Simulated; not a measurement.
# CdClF (model structure) sheet: optical absorption

Wanted: the polarisability per area and the absorbance of a CdClF (model structure) sheet. The cell was made here by substitution or stacking, whether or not such a phase is known.

Program: an electronic-structure code. Level of theory: DFT, PBE, plane-wave PAW, default files, scalar-relativistic, independent-particle optical response without local fields. Results are calculated unless marked as measured.

## (1) The starting structure

The cell holds 3 atoms: 1 Cd, 1 Cl and 1 F. Cell: a = 3.603 Å, b = 3.603 Å, c = 28.881 Å, α = 90.0°, β = 90.0°, γ = 90.0°. The Cl of the upper face replaced by F in a single layer of CdCl2. Vacuum lies along c. The height across the vacuum is the one that the program set for its solve, not the one typed.

## (2) Relaxation

The structure was built or cut out here, so it is relaxed before any spectrum is computed.

This step: DFT, PBE, plane-wave PAW, default files, scalar-relativistic, relaxation.

The input, input.yaml:

```yaml
crystal:
  lattice:
    - [3.60258843, 0.0, 0.0]
    - [0.0, 3.60258843, 0.0]
    - [0.0, 0.0, 18.87485745]
  atoms:
    - { symbol: Cd, position: [0.0, 0.0, 0.5] }
    - { symbol: Cl, position: [0.5, 0.0, 0.43270721] }
    - { symbol: F, position: [0.0, 0.5, 0.56729279] }
  periodic: [true, true, false]
kpoints:
  mp_grid: { grid: [7, 7, 1] }
scf:
  occupations: { method: fermi_dirac, width: 0.05 }
hamiltonian:
  xc: pbe
  pseudopotentials: { kind: paw }
output:
  forces: true
  stress: true
relax:
  f_tol: 0.02
  max_steps: 50
  cell: {}
```

On the command line:

```console
dft run input.yaml --threads 4 --pin off --max-ram 8192MiB --backend cpu --events-out ev --progress --plain --runs-dir out
```

Numbers of over 12 decimals in the logs are rounded to 6 here.

What it wrote:

```text
Warning: crystal.periodic: the lattice vector that does not repeat stood 0.000° off the slab's normal, 18.875 Å along it as the deck builds it. The run solves the slab on a vector along the normal, 28.881 Å long, with every atom where it was (on the deck's vector they left 16.33 Å outside them, and the widest stretch free of ions among them is 1.27 Å). A fractional position that the run reports is one of the run's ce [...]
crystal.periodic: the lattice vector that does not repeat stood 0.000° off the slab's normal, 18.875 Å along it as the deck builds it. The run solves the slab on a vector along the normal, 28.881 Å long, with every atom where it was (on the deck's vector they left 16.33 Å outside them, and the widest stretch free of ions among them is 1.27 Å). A fractional position that the run reports is one of the run's cell, which [...]
Engine: dft, x86_64-unknown-linux-gnu
Pseudopotentials: kind: paw
Pseudopotential: Cd, paw, valence charge 20, recommended cutoff 420 eV (normal), Cd.paw
Pseudopotential: Cl, paw, valence charge 7, recommended cutoff 420 eV (normal), Cl.paw
Pseudopotential: F, paw, valence charge 7, recommended cutoff 420 eV (normal), F.paw
Functional definition: PBE
  parameter kappa = 0.804
  parameter beta = 0.066725
  exchange = pbe_x(kappa = kappa, mu = beta*pi^2/3)
  correlation = pbe_c(beta = beta)
Crystal: 3 atoms, lattice volume = 374.831 Å³
Basis set: ecut = 420 eV, 7265 PW (Γ), exchange–correlation on 50×50×400 points (8 copies of the dense FFT grid, shifted against one another)
Bands: 21, of which v1, the nominal top of the filled ones, is band 17 counted from 1 (16 counted from 0)
Symmetry: 4 space group operations
Space group: Pmm2 (ITA 25), of the structure as read, at distance tolerance 7.2e-5 Å
k-points: 16 of 49
Non-local potential: Cd, projectors of the file, l = 0: 3, l = 1: 2, l = 2: 2, l = 3: 1
Non-local potential: Cl, projectors of the file, l = 0: 2, l = 1: 2, l = 2: 2
Non-local potential: F, projectors of the file, l = 0: 2, l = 1: 2, l = 2: 1
PAW form: soft (Blöchl's): semilocal exchange-correlation on the pseudo side does not see the compensation charge
PAW one-centre angular grid: Cd, 590 points (default); XC on 64 Gauss nodes
PAW one-centre angular grid: Cl, 110 points (default); XC on 64 Gauss nodes
PAW one-centre angular grid: F, 110 points (default); XC on 64 Gauss nodes
Initial density: superposition of atomic densities (neutral atoms: chi_scale 0, normalization atom), corrected by the library's trained network
Initial wavefunctions: pseudopotential atomic-orbital guess
Functional: x = pbe(κ = 0.804, μ = 0.219515), c = pbe(β = 0.066725)
SCF iter   1: F=—  HF=-10143.112358 eV  |F-HF|=—  |Δ(HF+E_count)|=         —  Δρ=1.03e-3  dr2=4.68e-3  ethr=1.77e-3  ⟨swp⟩=11.8  Hψ=2454  notcnv=0
preconditioner: auto → Resta (q_TF=auto, 1.829 Å⁻¹)  ε∞=1.5  [insulator: Δε(μ)=4.027 eV  Ē_g=13.373 eV  σ=0.050 eV  W_gap=1.00  n_scr=36 (ndim 8)  ℏωp=9.8 eV  f_vac=0.816  D(μ)=0.00/eV (n_scr^D=0)  ε∞_Penn≈1.5  vacuum switching on, ρ_ref=1.3e-2 e/Å³]
SCF iter   2: F=—  HF=-10143.113507 eV  |F-HF|=—  |Δ(HF+E_count)|=   1.15e-3  Δρ=7.71e-4  dr2=2.18e-3  ethr=1.38e-5  ⟨swp⟩=3.3  Hψ=994  notcnv=0
SCF iter   3: F=—  HF=-10143.113320 eV  |F-HF|=—  |Δ(HF+E_count)|=   1.88e-4  Δρ=3.91e-4  dr2=4.91e-4  ethr=6.42e-6  ⟨swp⟩=2.2  Hψ=605  notcnv=0
SCF iter   4: F=—  HF=-10143.113434 eV  |F-HF|=—  |Δ(HF+E_count)|=   1.14e-4  Δρ=1.51e-4  dr2=1.09e-4  ethr=1.44e-6  ⟨swp⟩=3.0  Hψ=601  notcnv=0
SCF iter   5: F=—  HF=-10143.113503 eV  |F-HF|=—  |Δ(HF+E_count)|=   6.95e-5  Δρ=7.42e-5  dr2=1.86e-5  ethr=3.22e-7  ⟨swp⟩=3.2  Hψ=620  notcnv=0
SCF iter   6: F=—  HF=-10143.113376 eV  |F-HF|=—  |Δ(HF+E_count)|=   1.27e-4  Δρ=1.52e-5  dr2=8.34e-7  ethr=5.46e-8  ⟨swp⟩=2.2  Hψ=525  notcnv=0
SCF iter   7: F=-10143.113377 eV  HF=-10143.113377 eV  |F-HF|=2.01e-8  |Δ(HF+E_count)|=   7.54e-7  Δρ=3.23e-6  dr2=2.75e-8  ethr=2.94e-10  ⟨swp⟩=5.0  Hψ=1848  notcnv=0
SCF 1 converged in 7 iterations: F = -10143.113377 eV  dr2 = 2.75e-8
  greatest PAW one-centre occupation: 1.000 electrons in one spin orbital (limit 2), on the Cd atom at site 0 (counted from 0), in its partial waves of l = 1
relax step   1: F+E_penalty+E_count = -10143.11337675 eV  Δ(F+E_penalty+E_count) = +0.000e0 eV  max|allowed force component| = 4.385e0 eV/Å  Δτ_max = 0.0000 Å  P = +6.924 N/m  Ω = 374.831 Å³  fix = [c, alpha, beta]  reactions: c +0.000 N/m  (7 SCF iters, dr2 threshold 1.00e-7 eV, accepted)
Crystal: 3 atoms, lattice volume = 399.824 Å³
Basis set: ecut = 420 eV, 7777 PW (Γ), exchange–correlation on 50×50×400 points (8 copies of the dense FFT grid, shifted against one another)
Initial density: handed on by an earlier stage of this run
Initial wavefunctions: those handed on with the density
iter 1 solved again at ethr=5.63e-4 eV; its pass at ethr=3.10e-3 eV (dr2=1.91e-1 eV) is discarded
SCF iter   1: F=—  HF=-10143.949611 eV  |F-HF|=—  |Δ(HF+E_count)|=         —  Δρ=3.60e-3  dr2=1.92e-1  ethr=5.63e-4  ⟨swp⟩=1.8  Hψ=2550  notcnv=0
preconditioner: auto → Resta (q_TF=auto, 1.809 Å⁻¹)  ε∞=1.5  [insulator: Δε(μ)=3.835 eV  Ē_g=12.946 eV  σ=0.050 eV  W_gap=1.00  n_scr=40 (ndim 8)  ℏωp=9.5 eV  f_vac=0.815  D(μ)=0.00/eV (n_scr^D=0)  ε∞_Penn≈1.5  vacuum switching on, ρ_ref=1.2e-2 e/Å³]
SCF iter   2: F=—  HF=-10143.907406 eV  |F-HF|=—  |Δ(HF+E_count)|=   4.22e-2  Δρ=4.36e-3  dr2=5.81e-2  ethr=5.63e-4  ⟨swp⟩=4.8  Hψ=844  notcnv=0
SCF iter   3: F=—  HF=-10143.894608 eV  |F-HF|=—  |Δ(HF+E_count)|=   1.28e-2  Δρ=9.90e-4  dr2=4.99e-3  ethr=1.71e-4  ⟨swp⟩=3.1  Hψ=713  notcnv=0
SCF iter   4: F=—  HF=-10143.893485 eV  |F-HF|=—  |Δ(HF+E_count)|=   1.12e-3  Δρ=4.27e-4  dr2=5.65e-4  ethr=1.47e-5  ⟨swp⟩=2.9  Hψ=634  notcnv=0
SCF iter   5: F=—  HF=-10143.893477 eV  |F-HF|=—  |Δ(HF+E_count)|=   7.45e-6  Δρ=1.40e-4  dr2=4.95e-5  ethr=1.66e-6  ⟨swp⟩=2.2  Hψ=555  notcnv=0
SCF iter   6: F=—  HF=-10143.893399 eV  |F-HF|=—  |Δ(HF+E_count)|=   7.77e-5  Δρ=4.40e-5  dr2=6.18e-6  ethr=1.46e-7  ⟨swp⟩=3.8  Hψ=737  notcnv=0
SCF iter   7: F=-10143.893401 eV  HF=-10143.893401 eV  |F-HF|=9.84e-8  |Δ(HF+E_count)|=   1.95e-6  Δρ=8.97e-6  dr2=2.05e-7  ethr=8.82e-10  ⟨swp⟩=4.9  Hψ=1835  notcnv=0
SCF 2 converged in 7 iterations: F = -10143.893401 eV  dr2 = 2.05e-7
  greatest PAW one-centre occupation: 1.000 electrons in one spin orbital (limit 2), on the Cd atom at site 0 (counted from 0), in its partial waves of l = 0
[...]
SCF iter   6: F=—  HF=-10143.981338 eV  |F-HF|=—  |Δ(HF+E_count)|=   3.62e-6  Δρ=1.30e-5  dr2=5.28e-7  ethr=2.30e-8  ⟨swp⟩=3.4  Hψ=641  notcnv=0
SCF iter   7: F=-10143.981338 eV  HF=-10143.981338 eV  |F-HF|=2.56e-8  |Δ(HF+E_count)|=   3.42e-7  Δρ=3.28e-6  dr2=2.40e-8  ethr=8.82e-10  ⟨swp⟩=5.4  Hψ=1305  notcnv=0
SCF 3 converged in 7 iterations: F = -10143.981338 eV  dr2 = 2.40e-8
relax step   3: F+E_penalty+E_count = -10143.98133844 eV  Δ(F+E_penalty+E_count) = -8.794e-2 eV  max|allowed force component| = 3.091e-1 eV/Å  Δτ_max = 0.0382 Å  P = +0.902 N/m  Ω = 413.469 Å³  energy of the carried Pulay correction = -8.800e-3 eV  fix = [c, alpha, beta]  reactions: c +0.000 N/m  (7 SCF iters, dr2 threshold 3.00e-7 eV, accepted)
[... from here on, the SCF cycles and remarks between the steps are left out ...]
relax step   4: F+E_penalty+E_count = -10143.99655963 eV  Δ(F+E_penalty+E_count) = -1.522e-2 eV  max|allowed force component| = 7.865e-4 eV/Å  Δτ_max = 0.0154 Å  P = +0.199 N/m  Ω = 424.514 Å³  energy of the carried Pulay correction = -1.116e-2 eV  fix = [c, alpha, beta]  reactions: c +0.000 N/m  (6 SCF iters, dr2 threshold 3.00e-7 eV, accepted)
relax step   5: F+E_penalty+E_count = -10143.99713519 eV  Δ(F+E_penalty+E_count) = -5.756e-4 eV  max|allowed force component| = 4.073e-2 eV/Å  Δτ_max = 0.0082 Å  P = +0.018 N/m  Ω = 428.590 Å³  energy of the carried Pulay correction = -1.201e-2 eV  fix = [c, alpha, beta]  reactions: c +0.000 N/m  (6 SCF iters, dr2 threshold 1.70e-7 eV, accepted)
relax step   6: F+E_penalty+E_count = -10143.99715946 eV  Δ(F+E_penalty+E_count) = -2.428e-5 eV  max|allowed force component| = 2.033e-2 eV/Å  Δτ_max = 0.0119 Å  P = +0.007 N/m  Ω = 430.279 Å³  energy of the carried Pulay correction = -1.237e-2 eV  fix = [c, alpha, beta]  reactions: c +0.000 N/m  (6 SCF iters, dr2 threshold 1.04e-7 eV, accepted)
relax step   7: F+E_penalty+E_count = -10143.99716891 eV  Δ(F+E_penalty+E_count) = -9.444e-6 eV  max|allowed force component| = 7.308e-5 eV/Å  Δτ_max = 0.0016 Å  P = +0.000 N/m  Ω = 430.342 Å³  energy of the carried Pulay correction = -1.238e-2 eV  fix = [c, alpha, beta]  reactions: c +0.000 N/m  (5 SCF iters, dr2 threshold 2.58e-8 eV, accepted)
relax step   8: F+E_penalty+E_count = -10144.03598579 eV  Δ(F+E_penalty+E_count) = -3.882e-2 eV  max|allowed force component| = 2.485e-3 eV/Å  Δτ_max = 0.0000 Å  P = +0.485 N/m  Ω = 430.342 Å³  fix = [c, alpha, beta]  reactions: c +0.000 N/m  stress off target by 6.83e-1 N/m on what of the cell is left free  SCF on the basis re-selected at this cell (its energy is not comparable with the rows above)  (9 SCF iters)
relax step   9: F+E_penalty+E_count = -10144.04359375 eV  Δ(F+E_penalty+E_count) = -7.608e-3 eV  max|allowed force component| = 8.512e-3 eV/Å  Δτ_max = 0.0309 Å  P = +0.251 N/m  Ω = 440.766 Å³  energy of the carried Pulay correction = -2.458e-3 eV  fix = [c, alpha, beta]  reactions: c +0.000 N/m  (7 SCF iters, dr2 threshold 3.00e-7 eV, accepted)
relax step  10: F+E_penalty+E_count = -10144.04433051 eV  Δ(F+E_penalty+E_count) = -7.368e-4 eV  max|allowed force component| = 9.399e-3 eV/Å  Δτ_max = 0.0436 Å  P = -0.020 N/m  Ω = 454.487 Å³  energy of the carried Pulay correction = -6.493e-3 eV  fix = [c, alpha, beta]  reactions: c +0.000 N/m  (7 SCF iters, dr2 threshold 2.10e-7 eV, accepted)
Basis set: ecut = 420 eV, 8945 PW (Γ), exchange–correlation on 60×54×400 points (8 copies of the dense FFT grid, shifted against one another)
iter 1 solved again at ethr=3.45e-6 eV; its pass at ethr=3.10e-3 eV (dr2=1.17e-3 eV) is discarded
SCF iter   1: F=—  HF=-10144.051561 eV  |F-HF|=—  |Δ(HF+E_count)|=         —  Δρ=1.90e-4  dr2=2.51e-5  ethr=3.45e-6  ⟨swp⟩=3.6  Hψ=3257  notcnv=0
preconditioner: auto → Resta (q_TF=auto, 1.771 Å⁻¹)  ε∞=1.5  [insulator: Δε(μ)=3.197 eV  Ē_g=12.820 eV  σ=0.050 eV  W_gap=1.00  n_scr=44 (ndim 8)  ℏωp=8.9 eV  f_vac=0.824  D(μ)=0.00/eV (n_scr^D=0)  ε∞_Penn≈1.5  vacuum switching on, ρ_ref=1.2e-2 e/Å³]
SCF iter   2: F=—  HF=-10144.051942 eV  |F-HF|=—  |Δ(HF+E_count)|=   3.81e-4  Δρ=8.52e-5  dr2=1.26e-5  ethr=7.39e-8  ⟨swp⟩=2.9  Hψ=616  notcnv=0
SCF iter   3: F=—  HF=-10144.052065 eV  |F-HF|=—  |Δ(HF+E_count)|=   1.23e-4  Δρ=5.43e-5  dr2=3.66e-6  ethr=3.71e-8  ⟨swp⟩=2.4  Hψ=544  notcnv=0
SCF iter   4: F=—  HF=-10144.052129 eV  |F-HF|=—  |Δ(HF+E_count)|=   6.43e-5  Δρ=5.63e-6  dr2=1.03e-7  ethr=1.08e-8  ⟨swp⟩=2.6  Hψ=614  notcnv=0
SCF iter   5: F=—  HF=-10144.052078 eV  |F-HF|=—  |Δ(HF+E_count)|=   5.12e-5  Δρ=2.22e-6  dr2=7.34e-9  ethr=3.03e-10  ⟨swp⟩=2.9  Hψ=595  notcnv=0
SCF iter   6: F=—  HF=-10144.052079 eV  |F-HF|=—  |Δ(HF+E_count)|=   5.60e-7  Δρ=4.60e-7  dr2=3.76e-10  ethr=2.16e-11  ⟨swp⟩=2.1  Hψ=549  notcnv=0
SCF iter   7: F=—  HF=-10144.052079 eV  |F-HF|=—  |Δ(HF+E_count)|=   2.22e-8  Δρ=1.13e-7  dr2=2.41e-11  ethr=1.11e-12  ⟨swp⟩=3.1  Hψ=779  notcnv=0
SCF iter   8: F=-10144.052079 eV  HF=-10144.052079 eV  |F-HF|=8.37e-11  |Δ(HF+E_count)|=  7.68e-10  Δρ=2.60e-8  dr2=1.51e-12  ethr=1.00e-12  ⟨swp⟩=7.4  Hψ=1719  notcnv=0
SCF 11 converged in 8 iterations: F = -10144.052079 eV  dr2 = 1.51e-12
relax step  11: F+E_penalty+E_count = -10144.05207872 eV  Δ(F+E_penalty+E_count) = -7.748e-3 eV  max|allowed force component| = 9.367e-3 eV/Å  Δτ_max = 0.0000 Å  P = +0.020 N/m  Ω = 454.487 Å³  fix = [c, alpha, beta]  reactions: c +0.000 N/m  stress off target by 4.96e-2 N/m on what of the cell is left free  SCF on the basis re-selected at this cell (its energy is not comparable with the rows above)  (8 SCF iters)
basis re-selected at this cell: Δ(F+E_penalty+E_count) = -7.748e-3 eV, ΔP = +0.041 N/m vs the last step (what re-selecting the basis moved, of the pressure what is left beyond the Pulay correction that the steps carried, after the strain that the cell walked since its last selection, with what the two solves' SCF thresholds leave and, on support functions, any second-order correction that the steps lacked; it is no measure of the basis error at this ecutwfc). The dense FFT grid was sized anew with the basis: this SCF ran on 30×27×200 points, the steps before it on 27×27×200, so part of this shift can come from that change (see relax.cell in the input reference). [rest of the remark cut]
SCF converged after 8 iterations
Free energy (F): -10144.052079 eV
Harris-Foulkes:  -10144.052079 eV  (|F-HF|=8.37e-11)
Internal energy: -10144.052079 eV  (E = F + TS)
E sigma→0 (E₀):  -10144.052079 eV
Fermi energy:    -6.067616 eV
--- Per-component energies (eV) ---
  E_band       = -975.168758
  E_kinetic    = 870.268291
  E_local      = -46132.154825  (includes V_loc(G=0)·N_el)
  E_nonlocal   = 137.651763
  E_hartree    = 22599.206669
  E_xc         = -361.709663
  E_vxc        = -443.197484  (∫ρ·V_xc dr)
  E_paw        = -4944.996090  (= ΣΔE_a)
  E_vpaw       = -606.151930  (= ΣTr[D̂ρ^β])
  E_aug_tail   = 0.002152  (compensation charges beyond the density's cutoff)
  E_ewald      = 17687.679625
  E_smearing   = -0.000000  (= −TS)
  E_closure    = 0.000000  (closes the sum)
  Σ components = -10144.052079   (vs F -10144.052079, Δ=0.00e0)
--- Forces (eV/Å), atoms counted from 1 ---
  atom   1  Cd     0.00000000    -0.00000000    -0.00310059
  atom   2  Cl    -0.00000000     0.00000000     0.00936726
  atom   3  F      0.00000000     0.00000000    -0.00626705
  max |Σ_I F_I| component: 3.74e-7 eV/Å
--- 2D stress c σ (N/m, compression-positive) ---
        0.049618       0.000000       0.000000
        0.000000      -0.008679       0.000000
        0.000000       0.000000       0.000000
  P = ½ c Tr σ = 0.0205 N/m
--- Relaxed structure (9 steps of the walk, 9 accepted, 2 SCFs on fresh bases) ---
  F+E_penalty+E_count = -10144.05207872 eV   max|allowed force component| = 9.367e-3 eV/Å   (the final SCF, on the basis selected at the relaxed cell)
  cell:  # Å, volume = 454.4871 Å³
    - [4.129654, 0.0, 0.0]
    - [0.0, 3.810678, 0.0]
    - [0.0, 0.0, 28.880567]
  atoms:
    - { symbol: Cd, position: [0.0, 0.0, 0.331274] }
    - { symbol: Cl, position: [0.5, 0.0, 0.282666] }
    - { symbol: F, position: [0.0, 0.500000, 0.366383] }
```

Run time: 33 s. Hardware: 4 threads of Intel Xeon Platinum 8259CL at 2.50GHz (Skylake/Cascade Lake), shared host; peak memory 0.77 GiB; 2 min of CPU time.

With the open boundary the program solves in a cell lengthened to 28.9 Å along the normal; volumes below are of that cell.

The steps of the relaxation:

| step | energy less that of the first step (eV) | largest force component (eV/Å) | volume (Å³) |
| --- | --- | --- | --- |
| 1 | 0.0000 | 4.3845 | 374.83 |
| 2 | -0.7800 | 1.1378 | 399.82 |
| 3 | -0.8680 | 0.3091 | 413.47 |
| 4 | -0.8832 | 0.0008 | 424.51 |
| 5 | -0.8838 | 0.0407 | 428.59 |
| 6 | -0.8838 | 0.0203 | 430.28 |
| 7 | -0.8838 | 0.0001 | 430.34 |
| 8* | -0.9226 | 0.0025 | 430.34 |
| 9 | -0.9302 | 0.0085 | 440.77 |
| 10 | -0.9310 | 0.0094 | 454.49 |
| 11* | -0.9387 | 0.0094 | 454.49 |

Relaxation steps marked * repeat the geometry before them on a plane-wave basis chosen anew for their cell, so energy and pressure can jump there.

Forces are held to the 4 operations that the run works with; a distortion that breaks them can't arise in this run.

```csv
cell as run,before,after,change
a (Å),3.603,4.130,+14.6 %
b (Å),3.603,3.811,+5.8 %
```

The atoms that moved most (Å, along periodic axes as changes of fractional coordinates times the final cell, across vacuum about the mean position):

```csv
atom,dx,dy,dz,length
Cd1,0.000,0.000,0.130,0.130
F3,0.000,0.000,-0.126,0.126
```

Final coordinates:

```xyz
3
Lattice="4.1297 0.0000 0.0000 0.0000 3.8107 0.0000 0.0000 0.0000 28.8806" Properties=species:S:1:pos:R:3
Cd    0.0000    0.0000    9.5674
Cl    2.0648    0.0000    8.1636
F     0.0000    1.9053   10.5814
```

The relaxation ends with a largest force component of 0.0094 eV/Å.

(Continued in part 2 of 2.)

[Logs are printed without paths, hosts, clocks, repeated set-up lines and the standing remarks that a program may print on its own settings, such as how far it seeks lower states.]

[Hosts, paths, dates, database ids (printed as entryN), source tags and the programs' standing remarks are cut or masked in the printed files.]
